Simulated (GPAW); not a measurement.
Two runs for the V K edge of atom 7 in VAg3O4 (I-42m). Run A: GPAW, LDA + U (V 4 eV), full core hole (charged cell), 16-atom cell with 5.0 Å between holes, 3×3×2 k points, dipole transitions, Gaussian full width 1.01 eV up to 4 eV, rising linearly to 3.5 eV at 25 eV. Run B differs in one choice.

Energy from the lowest empty level; intensity scaled to a mean of 1 over the first 20 eV:

```
E (eV)     A     B
  -2.0  0.00  0.00
  -1.5  0.00  0.00
  -1.0  0.00  0.00
  -0.5  0.00  0.00
   0.0  0.03  0.04
   0.5  0.18  0.25
   1.0  0.69  0.94
   1.5  1.92  2.29
   2.0  3.31  2.88
   2.5  2.79  1.87
   3.0  1.39  0.87
   3.5  0.64  0.47
   4.0  0.48  0.42
   4.5  0.42  0.35
   5.0  0.28  0.20
   5.5  0.16  0.13
   6.0  0.13  0.13
   6.5  0.13  0.13
   7.0  0.13  0.12
   7.5  0.11  0.11
   8.0  0.11  0.12
   8.5  0.12  0.14
   9.0  0.16  0.20
   9.5  0.22  0.28
  10.0  0.29  0.34
  10.5  0.35  0.39
  11.0  0.39  0.45
  11.5  0.46  0.60
  12.0  0.63  0.92
  12.5  0.97  1.41
  13.0  1.44  1.94
  13.5  1.92  2.35
  14.0  2.28  2.51
  14.5  2.41  2.40
  15.0  2.31  2.14
  15.5  2.08  1.86
  16.0  1.82  1.59
  16.5  1.58  1.34
  17.0  1.36  1.13
  17.5  1.16  1.01
  18.0  1.04  1.00
  18.5  1.02  1.11
  19.0  1.10  1.28
  19.5  1.26  1.47
  20.0  1.44  1.64
  20.5  1.61  1.78
  21.0  1.74  1.90
  21.5  1.84  2.02
  22.0  1.94  2.15
  22.5  2.05  2.30
  23.0  2.18  2.46
  23.5  2.32  2.60
  24.0  2.47  2.71
  24.5  2.60  2.77
  25.0  2.70  2.77
  25.5  2.76  2.73
  26.0  2.79  2.66
  26.5  2.77  2.57
  27.0  2.71  2.46
  27.5  2.63  2.35
  28.0  2.53  2.23
  28.5  2.42  2.09
  29.0  2.29  1.95
  29.5  2.15  1.80
  30.0  2.00  1.66
  30.5  1.84  1.54
  31.0  1.69  1.46
  31.5  1.56  1.43
  32.0  1.47  1.43
```

**Question.** What was changed?
a) the volume of the cell
b) the plane-wave cutoff
c) the k mesh of the field
d) the size of the supercell

(a): run B changes the volume scale from 1 to 1.06. Against the first run the r.m.s. difference is 15 %. The highest intensity below 24 eV goes from 2.1 eV (3.39) to 1.9 eV (2.93). Other settings could leave a like mark; this is the one that was changed.

Measured cost of the runs behind these results (GPAW, LDA+U, spin-polarised, VAg3O4, 16 atoms, cutoff 500 eV), all on 4 MPI ranks of Intel Xeon Platinum 8488C (Sapphire Rapids), shared host:

| run | k-mesh | spectrum's k-mesh | empty bands | core hole | wall time |
| --- | --- | --- | --- | --- | --- |
| SCF | 2×3×3 | – | – | – | 61 s |
| core-level spectrum | 3×3×2 | 3×3×2 | 156 | FCH | 2.5 min |
| core-level spectrum | 3×3×2 | 3×3×2 | 165 | FCH | 3.1 min |

[Banner, clock and machine lines of the logs are left out without a mark of their own.]

[Logs are printed without paths, hosts, clocks, repeated set-up lines and the standing remarks that a program may print on its own settings, such as how far it seeks lower states.]

[Hosts, paths, dates, database ids (printed as entryN), source tags and the programs' standing remarks are cut or masked in the printed files.]

[Lists of maxima count a maximum above −3 eV only where it reaches 4 % of the highest in the window and stands out from its surroundings by 2 % of it (1.5 % where it reaches 55 %); shoulders and weaker maxima are passed over, and of the rest the first, up to two pre-edge ones and the few strongest are named.]
